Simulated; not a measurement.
## hypothetical Cr3In: which magnetic order is lowest

Does hypothetical Cr3In prefer parallel or opposed moments?

Calculated with an electronic-structure code; r²SCAN; plane-wave spin-polarised DFT, collinear, default PAW files, relaxation of atoms and cell.

**1. Set-up**

The structure is cubic, space group Pm-3m (No. 221). The conventional cell has a = 3.856 Å, b = 3.856 Å, c = 3.856 Å, α = 90.00°, β = 90.00°, γ = 90.00°. In has 12 Cr at 2.73 Å nearest. Cr has 4 In at 2.73 Å and 8 Cr at 2.73 Å nearest. invented: GaNi3 (Pm-3m) with In for Ga, Cr for Ni. Farther neighbours are not listed.

**2. A first, coarse relaxation**

Cell and atoms are relaxed together, until forces and stress fall under their thresholds.

input.yaml reads:

```yaml
crystal:
  lattice:
    - [3.856286, 0.0, 0.0]
    - [0.0, 3.856286, 0.0]
    - [0.0, 0.0, 3.856286]
  atoms:
    - { symbol: In, position: [0.0, 0.0, 0.0] }
    - { symbol: Cr, position: [0.5, 0.0, 0.5], spin: 2.5 }
    - { symbol: Cr, position: [0.0, 0.5, 0.5], spin: 2.5 }
    - { symbol: Cr, position: [0.5, 0.5, 0.0], spin: 2.5 }
magnetization:
  spin_polarized: true
kpoints:
  mp_grid: { grid: [8, 8, 8] }
hamiltonian:
  xc: r2scan
scf:
  occupations: { method: fermi_dirac, width: 0.15 }
  lower_state_search: "off"
relax:
  adjacent_minimum: "off"
  f_tol: 0.05
  max_steps: 40
  cell: { stress_tol: 0.5 }
```

Launch:

```console
$ dft run input.yaml --threads 2 --pin off --max-ram 5120MiB --backend cpu --events-out ev --progress --plain --runs-dir out
```

Numbers of over 12 decimals in the logs are rounded to 6 here.

Log:

```text
band count auto-derived: 39 (N_el = 55.0; filled up to band 28; 38 by the electrons, moments and atoms)
Engine: dft, aarch64-unknown-linux-gnu
Pseudopotentials: kind: paw
Pseudopotential: In, paw, valence charge 13, recommended cutoff 500 eV (meta_gga), In.paw
Pseudopotential: Cr, paw, valence charge 14, recommended cutoff 500 eV (meta_gga), Cr.paw
Functional definition: r2SCAN
  parameter k0 = 0.174
  parameter k1 = 0.065
  parameter a1 = 4.9479
  exchange = r2scan_x(k0 = k0, k1 = k1, a1 = a1)
  correlation = r2scan_c
Crystal: 4 atoms, lattice volume = 57.347 Å³
Basis set: ecut = 500 eV, 1419 PW (Γ), exchange–correlation on 120×120×120 points (64 copies of the dense FFT grid, shifted against one another)
Bands: 39, of which v1, the nominal top of the filled ones, is band 28 counted from 1 (27 counted from 0)
Symmetry: 48 space group operations
Space group: Pm-3m (ITA 221), of the structure as read, at distance tolerance 3.9e-5 Å
Magnetic group: BNS 221.92 (UNI 1594), of the structure as read, at distance tolerance 3.9e-5 Å
k-points: 35 of 512
Non-local potential: In, projectors of the file, l = 0: 2, l = 1: 2, l = 2: 2, l = 3: 2
Non-local potential: Cr, projectors of the file, l = 0: 3, l = 1: 2, l = 2: 3, l = 3: 1
PAW form: soft (Blöchl's): semilocal exchange-correlation on the pseudo side does not see the compensation charge
PAW frozen core: In, regenerated for the run's functional (the file was generated under x = pbe(κ = 0.804, μ = 0.219515), c = pbe(β = 0.066725))
PAW frozen core: Cr, regenerated for the run's functional (the file was generated under x = pbe(κ = 0.804, μ = 0.219515), c = pbe(β = 0.066725))
PAW one-centre angular grid: In, 590 points (default); XC on 289 of its mesh's 2783 points in the sphere
PAW one-centre angular grid: Cr, 590 points (default); XC on 160 Gauss nodes
Initial density: superposition of atomic densities (chi_scale 0.1, normalization cell)
Starting moments: Σ|m| = 7.5 μB on 3 of 4 sites
Initial wavefunctions: pseudopotential atomic-orbital guess
Functional: x = r2scan, c = r2scan; τ floored in thin density (d = 2e-4 eV/Å³)
SCF iter   1: F=-15747.245700 eV  HF=-15759.329810 eV  |F-HF|=1.21e1  |Δ(HF+E_count)|=         —  Δρ=1.58e-1 (↑1.58e-1 ↓3.85e-2)  dr2=1.63e1  dr2_τ=1.57e-1  dr2_m=3.04e0  M=5.136 μB ∫|m|=5.276 μB  β_m=0.30  ethr=3.10e-3  ⟨swp⟩=5.1  Hψ=8989  notcnv=0
preconditioner: auto → Kerker (q_TF=auto, 2.709 Å⁻¹)  [metal: Δε(μ)=0.006 eV  Ē_g=10.694 eV  σ=0.150 eV  W_gap=0.01  n_scr=18 (ndim 8)  ℏωp=27.3 eV  f_vac=0.000  D(μ)=6.87/eV (n_scr^D=92)]
spin=Collinear: Kerker preconditioning applied to the charge; magnetization (m = ρ↑ − ρ↓) channel mixes plain (no charge-response kernel on spin).
SCF iter   2: F=-15755.660769 eV  HF=-15756.652975 eV  |F-HF|=9.92e-1  |Δ(HF+E_count)|=    2.68e0  Δρ=6.14e-2 (↑6.14e-2 ↓2.72e-2)  dr2=2.84e0  dr2_τ=4.79e-2  dr2_m=5.56e-1  M=5.871 μB ∫|m|=6.029 μB  β_m=0.30  ethr=3.10e-3  ⟨swp⟩=2.5  Hψ=6053  notcnv=0  defer=51  κ⁻¹=1.0e0(r=1)
SCF iter   3: F=-15756.837821 eV  HF=-15756.676434 eV  |F-HF|=1.61e-1  |Δ(HF+E_count)|=   2.35e-2  Δρ=2.20e-2 (↑1.64e-2 ↓2.20e-2)  dr2=3.28e-1  dr2_τ=1.41e-2  dr2_m=9.62e-2  M=6.203 μB ∫|m|=6.393 μB  β_m=0.30  ethr=3.10e-3  ⟨swp⟩=2.6  Hψ=5100  notcnv=0  defer=52  κ⁻¹=2.2e-3(r=2)
SCF iter   4: F=-15756.880526 eV  HF=-15756.851841 eV  |F-HF|=2.87e-2  |Δ(HF+E_count)|=   1.75e-1  Δρ=1.24e-2 (↑1.08e-2 ↓1.24e-2)  dr2=1.36e-1  dr2_τ=4.27e-3  dr2_m=3.49e-2  M=6.370 μB ∫|m|=6.590 μB  β_m=1.00  ethr=5.96e-4  ⟨swp⟩=2.2  Hψ=5903  notcnv=0  defer=38  κ⁻¹=1.3e-4(r=3)
SCF iter   5: F=-15756.955465 eV  HF=-15756.940220 eV  |F-HF|=1.52e-2  |Δ(HF+E_count)|=   8.84e-2  Δρ=3.33e-3 (↑3.02e-3 ↓3.33e-3)  dr2=1.05e-2  dr2_τ=3.02e-4  dr2_m=2.71e-3  M=6.402 μB ∫|m|=6.695 μB  β_m=1.00  ethr=2.48e-4  ⟨swp⟩=2.1  Hψ=5561  notcnv=0  defer=28  κ⁻¹=4.6e-5(r=4)
[...]
relax step   1: F+E_penalty+E_count = -15757.06966835 eV  Δ(F+E_penalty+E_count) = +0.000e0 eV  max|allowed force component| = 7.455e-29 eV/Å  Δτ_max = 0.0000 Å  P = +25.147 GPa  Ω = 57.347 Å³  (39 SCF iters, dr2 threshold 1.00e-7 eV, accepted)
[...]
relax step   2: F+E_penalty+E_count = -15757.91320303 eV  Δ(F+E_penalty+E_count) = -8.435e-1 eV  max|allowed force component| = 1.762e-29 eV/Å  Δτ_max = 0.0000 Å  P = +6.062 GPa  Ω = 66.149 Å³  energy of the carried Pulay correction = -3.459e-3 eV  (12 SCF iters, dr2 threshold 4.00e-7 eV, accepted)
[...]
relax step   4: F+E_penalty+E_count = -15757.98560322 eV  Δ(F+E_penalty+E_count) = -2.095e-3 eV  max|allowed force component| = 5.548e-29 eV/Å  Δτ_max = 0.0000 Å  P = +0.127 GPa  Ω = 70.219 Å³  energy of the carried Pulay correction = -4.898e-3 eV  (8 SCF iters, dr2 threshold 4.00e-7 eV, accepted)
[...]
relax step   5: F+E_penalty+E_count = -15757.99301071 eV  Δ(F+E_penalty+E_count) = -7.407e-3 eV  max|allowed force component| = 2.630e-29 eV/Å  Δτ_max = 0.0000 Å  P = +0.165 GPa  Ω = 70.219 Å³  stress off target by 1.65e-1 GPa  SCF on the basis re-selected at this cell (its energy is not comparable with the rows above)  (11 SCF iters)
basis re-selected at this cell: Δ(F+E_penalty+E_count) = -7.407e-3 eV, ΔP = +0.037 GPa vs the last step (what re-selecting the basis moved, of the pressure what is left beyond the Pulay correction that the steps carried, after the strain that the cell walked since its last selection, with what the two solves' SCF thresholds leave and, on support functions, any second-order correction that the steps lacked; it is no measure of the basis error at this ecutwfc). The dense FFT grid was sized anew with the basis: this SCF ran on 32×32×32 points, the steps before it on 30×30×30, so part of this shift can come from that change (see relax.cell in the input reference). [rest of the remark cut]
SCF converged after 11 iterations
Stability not checked: this state was not tested for a lower state beside it, because the mixer in use, unlike msr1, does not test its closes by its own steps (another_mixer; see scf.mixing.algorithm and scf.lower_state_search)
Magnetization: 11.1916 μB (33.0958 up, 21.9042 down)
Absolute magnetization: 11.8775 μB (∫|ρ↑−ρ↓|, with the PAW one-centre terms)
Spin contamination: 0.2930 ħ² per cell (⟨S²⟩ above its minimum at these occupations)
Per-site moments (μB) at R_I (Å): [(-0.200946, 1.203356), (3.596997, 1.203356), (3.596997, 1.203356), (3.596997, 1.203356)]
Free energy (F): -15757.993011 eV
Harris-Foulkes:  -15757.993011 eV  (|F-HF|=4.21e-9)
Internal energy: -15757.759176 eV  (E = F + TS)
E sigma→0 (E₀):  -15757.876093 eV
Entropy (-TS):   -0.233835 eV (-58.459 meV/atom)
Fermi energy:    12.954830 eV
--- Per-component energies (eV) ---
  E_band       = -703.137563
  E_kinetic    = 1268.962863
  E_local      = -5496.053631  (includes V_loc(G=0)·N_el)
  E_nonlocal   = 622.928138
  E_hartree    = 2315.841188
  E_xc         = -608.251938
  E_vxc        = -700.260770  (∫ρ·V_xc dr)
  E_paw        = -7807.369273  (= ΣΔE_a)
  E_vpaw       = -1076.387843  (= ΣTr[D̂ρ^β])
  E_aug_tail   = 0.000707  (compensation charges beyond the density's cutoff)
  E_vtau       = 45.991920  (kinetic-family band-sum trace: ∫τ·v_τ [+ j·A + Jᵃ·Aᵃ] dr)
  E_ewald      = -6053.965795
  E_core_change = 0.148564  (= ΣΔE_core)
  E_smearing   = -0.233835  (= −TS)
  E_closure    = 0.000000  (closes the sum)
  Σ components = -15757.993011   (vs F -15757.993011, Δ=0.00e0)
--- Forces (eV/Å), atoms counted from 1 ---
  atom   1  In     0.00000000     0.00000000     0.00000000
  atom   2  Cr    -0.00000000    -0.00000000    -0.00000000
  atom   3  Cr     0.00000000    -0.00000000     0.00000000
  atom   4  Cr    -0.00000000     0.00000000     0.00000000
  max |Σ_I F_I| component: 3.00e-29 eV/Å
--- Stress (GPa, compression-positive) ---
        0.164641      -0.000000       0.000000
       -0.000000       0.164641       0.000000
        0.000000       0.000000       0.164641
  P = ⅓ Tr σ = 0.1646 GPa (1.646 kbar)
--- Relaxed structure (4 steps of the walk, 4 accepted, 1 SCFs on fresh bases) ---
  F+E_penalty+E_count = -15757.99301071 eV   max|allowed force component| = 2.630e-29 eV/Å   (the final SCF, on the basis selected at the relaxed cell)
  cell:  # Å, volume = 70.2192 Å³
    - [4.125582, 0, 0]
    - [0, 4.125582, 0.0]
    - [0, 0.0, 4.125582]
  atoms:
    - { symbol: In, position: [0, 0, 0] }
    - { symbol: Cr, position: [0.500000, 0, 0.500000] }
    - { symbol: Cr, position: [0, 0.500000, 0.500000] }
    - { symbol: Cr, position: [0.500000, 0.500000, 0] }
```

Run time: 98 s. Hardware: 2 threads of Arm Neoverse V1, shared host; peak memory 0.64 GiB; 3.2 min of CPU time.

Step by step:

```csv
step,energy less that of the first step (eV),largest force component (eV/Å),pressure (GPa),volume (Å³)
1,0.0000,0.0000,25.15,57.35
2,-0.8435,0.0000,6.06,66.15
3,-0.9138,0.0000,0.97,69.53
4,-0.9159,0.0000,0.13,70.22
5*,-0.9233,0.0000,0.16,70.22
```

Relaxation steps marked * repeat the geometry before them on a plane-wave basis chosen anew for their cell, so energy and pressure can jump there.

Forces are held to the 48 operations that the run works with; a distortion that breaks them can't arise in this run.

```csv
"conventional cell, symmetrised",before,after,change
a (Å),3.856,4.126,+7.0 %
b (Å),3.856,4.126,+7.0 %
c (Å),3.856,4.126,+7.0 %
volume (Å³/atom),14.34,17.55,+22.4 %
```

The relaxed structure:

```cif
data_structure
_symmetry_space_group_name_H-M 'P 1'
_symmetry_Int_Tables_number 1
_cell_length_a 4.1256
_cell_length_b 4.1256
_cell_length_c 4.1256
_cell_angle_alpha 90.000
_cell_angle_beta 90.000
_cell_angle_gamma 90.000
_cell_volume 70.22
loop_
_atom_site_label
_atom_site_type_symbol
_atom_site_fract_x
_atom_site_fract_y
_atom_site_fract_z
_atom_site_occupancy
In1 In 0.00000 0.00000 0.00000 1
Cr2 Cr 0.50000 0.00000 0.50000 1
Cr3 Cr 0.00000 0.50000 0.50000 1
Cr4 Cr 0.50000 0.50000 0.00000 1
```

The relaxation ends with a pressure of 0.16 GPa.

**3. Relaxing the structure**

This relaxation starts from the cell in which the run before ended, with a plane-wave basis chosen for that cell.

input.yaml, the sections that differ from step 2:

```yaml
crystal:
  lattice:
    - [4.12558242, 0.0, 0.0]
    - [0.0, 4.12558242, 0.0]
    - [0.0, 0.0, 4.12558242]
  atoms:
    - { symbol: In, position: [0.0, 0.0, 0.0] }
    - { symbol: Cr, position: [0.5, 0.0, 0.5], spin: 2.5 }
    - { symbol: Cr, position: [0.0, 0.5, 0.5], spin: 2.5 }
    - { symbol: Cr, position: [0.5, 0.5, 0.0], spin: 2.5 }
kpoints:
  mp_grid: { grid: [12, 12, 12] }
relax:
  adjacent_minimum: "off"
  f_tol: 0.01
  max_steps: 60
  cell: {}
# magnetization, hamiltonian, scf: as in step 2
```

Log:

```text
[...]
Crystal: 4 atoms, lattice volume = 70.219 Å³
Basis set: ecut = 500 eV, 1791 PW (Γ), exchange–correlation on 128×128×128 points (64 copies of the dense FFT grid, shifted against one another)
Bands: 39, of which v1, the nominal top of the filled ones, is band 28 counted from 1 (27 counted from 0)
Symmetry: 48 space group operations
[...]
k-points: 84 of 1728
[...]
Starting moments: Σ|m| = 7.5 μB on 3 of 4 sites
[...]
SCF iter   1: F=-15744.796538 eV  HF=-15759.102030 eV  |F-HF|=1.43e1  |Δ(HF+E_count)|=         —  Δρ=1.22e-1 (↑1.22e-1 ↓4.41e-2)  dr2=1.85e1  dr2_τ=1.24e-1  dr2_m=1.37e0  M=6.505 μB ∫|m|=6.665 μB  β_m=0.30  ethr=3.10e-3  ⟨swp⟩=5.1  Hψ=21269  notcnv=0
[...]
SCF iter  16: F=-15757.991567 eV  HF=-15757.991567 eV  |F-HF|=3.83e-8  |Δ(HF+E_count)|=   5.87e-6  Δρ=4.89e-6 (↑4.89e-6 ↓3.98e-6)  dr2=6.11e-8  dr2_τ=5.33e-10  dr2_m=1.33e-9  M=11.176 μB ∫|m|=11.863 μB  ethr=1.82e-10  ⟨swp⟩=4.5  Hψ=18651  notcnv=0
SCF 1 converged in 16 iterations: F = -15757.991567 eV  dr2 = 6.11e-8
[...]
relax step   1: F+E_penalty+E_count = -15757.99156749 eV  Δ(F+E_penalty+E_count) = +0.000e0 eV  max|allowed force component| = 5.640e-29 eV/Å  Δτ_max = 0.0000 Å  P = +0.115 GPa  Ω = 70.219 Å³  (16 SCF iters, dr2 threshold 1.00e-7 eV, accepted)
[...]
relax step   2: F+E_penalty+E_count = -15757.99150298 eV  Δ(F+E_penalty+E_count) = +6.451e-5 eV  max|allowed force component| = 2.071e-29 eV/Å  Δτ_max = 0.0000 Å  P = -0.092 GPa  Ω = 70.394 Å³  energy of the carried Pulay correction = -7.655e-5 eV  (7 SCF iters, dr2 threshold 3.29e-8 eV, accepted)
[...]
relax step   4: F+E_penalty+E_count = -15757.99160882 eV  Δ(F+E_penalty+E_count) = -4.929e-5 eV  max|allowed force component| = 8.086e-30 eV/Å  Δτ_max = 0.0000 Å  P = +0.000 GPa  Ω = 70.316 Å³  stress off target by 1.94e-4 GPa  SCF on the basis re-selected at this cell (its energy is not comparable with the rows above)  (7 SCF iters)
[...]
SCF converged after 7 iterations
[...]
Magnetization: 11.1812 μB (33.0906 up, 21.9094 down)
Absolute magnetization: 11.8732 μB (∫|ρ↑−ρ↓|, with the PAW one-centre terms)
[...]
Per-site moments (μB) at R_I (Å): [(-0.202847, 1.203909), (3.595980, 1.203909), (3.595980, 1.203909), (3.595980, 1.203909)]
Free energy (F): -15757.991609 eV
[...]
Internal energy: -15757.755687 eV  (E = F + TS)
E sigma→0 (E₀):  -15757.873648 eV
Entropy (-TS):   -0.235922 eV (-58.980 meV/atom)
Fermi energy:    12.926898 eV
[...]
--- Stress (GPa, compression-positive) ---
        0.000194       0.000000      -0.000000
        0.000000       0.000194      -0.000000
       -0.000000      -0.000000       0.000194
  P = ⅓ Tr σ = 0.0002 GPa (0.002 kbar)
--- Relaxed structure (3 steps of the walk, 3 accepted, 1 SCFs on fresh bases) ---
[...]
cell:  # Å, volume = 70.3160 Å³
    - [4.127477, 0, 0]
    - [0, 4.127477, 0.0]
    - [0, 0.0, 4.127477]
  atoms:
    - { symbol: In, position: [0, 0, 0] }
    - { symbol: Cr, position: [0.5, 0, 0.5] }
    - { symbol: Cr, position: [0, 0.5, 0.5] }
    - { symbol: Cr, position: [0.5, 0.5, 0] }
```

Run time: 2.2 min. Hardware: 2 threads; peak memory 0.81 GiB.

Little changed from the start: no atom moved by 0.005 Å and no cell edge by 0.1 %.

**4. Order 1, typed as ferro +++**

The first start has every moment pointing the same way.

input.yaml, the sections that differ from step 3:

```yaml
crystal:
  lattice:
    - [4.12747662, 0.0, 0.0]
    - [0.0, 4.12747662, 0.0]
    - [0.0, 0.0, 4.12747662]
  atoms:
    - { symbol: In, position: [0.0, 0.0, 0.0] }
    - { symbol: Cr, position: [0.5, 0.0, 0.5], spin: 2.5 }
    - { symbol: Cr, position: [0.0, 0.5, 0.5], spin: 2.5 }
    - { symbol: Cr, position: [0.5, 0.5, 0.0], spin: 2.5 }
checkpoint:
  write: ground.run
  compress: false
  write_wavefunctions: false
  write_every: 100000
# magnetization, kpoints, hamiltonian, scf: as in step 3
# relax: removed
```

Log:

```text
[...]
Crystal: 4 atoms, lattice volume = 70.316 Å³
Basis set: ecut = 500 eV, 1791 PW (Γ), exchange–correlation on 128×128×128 points (64 copies of the dense FFT grid, shifted against one another)
Bands: 39, of which v1, the nominal top of the filled ones, is band 28 counted from 1 (27 counted from 0)
Symmetry: 48 space group operations
[...]
k-points: 84 of 1728
[...]
Starting moments: Σ|m| = 7.5 μB on 3 of 4 sites
[...]
SCF iter   1: F=-15744.782354 eV  HF=-15759.094009 eV  |F-HF|=1.43e1  |Δ(HF+E_count)|=         —  Δρ=1.22e-1 (↑1.22e-1 ↓4.42e-2)  dr2=1.85e1  dr2_τ=1.24e-1  dr2_m=1.35e0  M=6.517 μB ∫|m|=6.677 μB  β_m=0.30  ethr=3.10e-3  ⟨swp⟩=5.2  Hψ=21281  notcnv=0
[...]
SCF iter  16: F=-15757.991609 eV  HF=-15757.991609 eV  |F-HF|=3.53e-8  |Δ(HF+E_count)|=   6.11e-6  Δρ=4.85e-6 (↑4.85e-6 ↓3.95e-6)  dr2=6.04e-8  dr2_τ=5.18e-10  dr2_m=1.28e-9  M=11.181 μB ∫|m|=11.869 μB  ethr=1.82e-10  ⟨swp⟩=3.0  Hψ=16180  notcnv=0
SCF 1 converged in 16 iterations: F = -15757.991609 eV  dr2 = 6.04e-8
[...]
this state was not tested for a lower state beside it, because the mixer in use, unlike msr1, does not test its closes by its own steps (another_mixer; see scf.mixing.algorithm and scf.lower_state_search)
SCF converged after 16 iterations
Magnetization: 11.1812 μB (33.0906 up, 21.9094 down)
Absolute magnetization: 11.8731 μB (∫|ρ↑−ρ↓|, with the PAW one-centre terms)
[...]
Per-site moments (μB) at R_I (Å): [(-0.202841, 1.203909), (3.595968, 1.203909), (3.595968, 1.203909), (3.595968, 1.203909)]
Free energy (F): -15757.991609 eV
[...]
Internal energy: -15757.755685 eV  (E = F + TS)
E sigma→0 (E₀):  -15757.873647 eV
Entropy (-TS):   -0.235924 eV (-58.981 meV/atom)
Fermi energy:    12.926895 eV
[...]
```

It took 45 s on 2 threads; peak memory 0.75 GiB; 87 s of CPU time.

Site moment by atom:

```csv
atom,site moment (μB)
In1,-0.20
Cr2,3.60
Cr3,3.60
Cr4,3.60
```

The run ends ferromagnetic, with moments up to 3.60 μB.

**5. Start 2: antiferro q=(0,0,1/2) +−−++−**

Wavevectors q are in fractions of the reciprocal vectors of the first cell as typed.

Opposed moments come next; the k mesh has the same density, so that energies compare.

The cell is doubled to 8 atoms to hold this order.

input.yaml, the sections that differ from step 4:

```yaml
crystal:
  lattice:
    - [4.12747662, 0.0, 0.0]
    - [0.0, 4.12747662, 0.0]
    - [0.0, 0.0, 8.25495324]
  atoms:
    - { symbol: In, position: [0.0, 0.0, 0.0] }
    - { symbol: In, position: [0.0, 0.0, 0.5] }
    - { symbol: Cr, position: [0.5, 0.0, 0.25], spin: 2.5 }
    - { symbol: Cr, position: [0.5, 0.0, 0.75], spin: -2.5 }
    - { symbol: Cr, position: [0.0, 0.5, 0.25], spin: -2.5 }
    - { symbol: Cr, position: [0.0, 0.5, 0.75], spin: 2.5 }
    - { symbol: Cr, position: [0.5, 0.5, 0.0], spin: 2.5 }
    - { symbol: Cr, position: [0.5, 0.5, 0.5], spin: -2.5 }
kpoints:
  mp_grid: { grid: [12, 12, 6] }
# magnetization, hamiltonian, scf, checkpoint: as in step 4
```

Log:

```text
[...]
Crystal: 8 atoms, lattice volume = 140.632 Å³
Basis set: ecut = 500 eV, 3591 PW (Γ), exchange–correlation on 128×128×256 points (64 copies of the dense FFT grid, shifted against one another)
Bands: 76, of which v1, the nominal top of the filled ones, is band 55 counted from 1 (54 counted from 0)
Symmetry: 8 space group operations
[...]
k-points: 112 of 864 (time reversal used)
[...]
Starting moments: Σ|m| = 15 μB on 6 of 8 sites
Starting magnetic order: antiferromagnet; a translation exchanges its spin sublattices: spin-degenerate at every k-point
[...]
SCF iter   1: F=-31492.018794 eV  HF=-31520.176581 eV  |F-HF|=2.82e1  |Δ(HF+E_count)|=         —  Δρ=8.73e-2 (↑8.73e-2 ↓8.73e-2)  dr2=3.68e1  dr2_τ=2.22e-1  dr2_m=1.67e0  M=0.000 μB ∫|m|=14.567 μB  β_m=0.30  ethr=3.10e-3  ⟨swp⟩=5.6  Hψ=28778  notcnv=0  defer=3
[...]
SCF iter  19: F=-31518.169686 eV  HF=-31518.169686 eV  |F-HF|=9.04e-9  |Δ(HF+E_count)|=   1.83e-8  Δρ=1.31e-6 (↑1.31e-6 ↓1.31e-6)  dr2=5.66e-9  dr2_τ=5.60e-11  dr2_m=8.07e-10  M=0.000 μB ∫|m|=24.354 μB  ethr=3.68e-11  ⟨swp⟩=2.0  Hψ=15173  notcnv=0
SCF 1 converged in 19 iterations: F = -31518.169686 eV  dr2 = 5.66e-9
[...]
SCF converged after 19 iterations
Magnetization: 0.0000 μB (55.0000 up, 55.0000 down)
Absolute magnetization: 24.3702 μB (∫|ρ↑−ρ↓|, with the PAW one-centre terms)
[...]
Per-site moments (μB) at R_I (Å): [(-0.041626, 1.203909), (0.041626, 1.203909), (3.711326, 1.203909), (-3.711326, 1.203909), (-3.711326, 1.203909), (3.711326, 1.203909), (3.771560, 1.203909), (-3.771560, 1.203909)]
Free energy (F): -31518.169686 eV
[...]
Internal energy: -31517.851137 eV  (E = F + TS)
E sigma→0 (E₀):  -31518.010411 eV
Entropy (-TS):   -0.318550 eV (-39.819 meV/atom)
Fermi energy:    13.174432 eV
[...]
```

The job ended after 3.5 min (2 threads; peak memory 1.9 GiB).

Site moment by atom:

```csv
atom,site moment (μB)
In1,-0.04
In2,0.04
Cr3,3.71
Cr4,-3.71
Cr5,-3.71
Cr6,3.71
Cr7,3.77
Cr8,-3.77
```

The run ends antiferromagnetic, with moments up to 3.77 μB, 273 meV an atom below the first run in free energy.

[end of part 1 of 2]

[Logs and program files are shortened in this print: banners, set-up blocks, solver, clock and traceback lines can be left out without a mark of their own.]

[Logs are printed without paths, hosts, clocks, repeated set-up lines and the standing remarks that a program may print on its own settings, such as how far it seeks lower states.]

[Hosts, paths, dates, database ids (printed as entryN), source tags and the programs' standing remarks are cut or masked in the printed files.]

[Where a cell is said to come from a database of computed structures, the database is the Materials Project.]
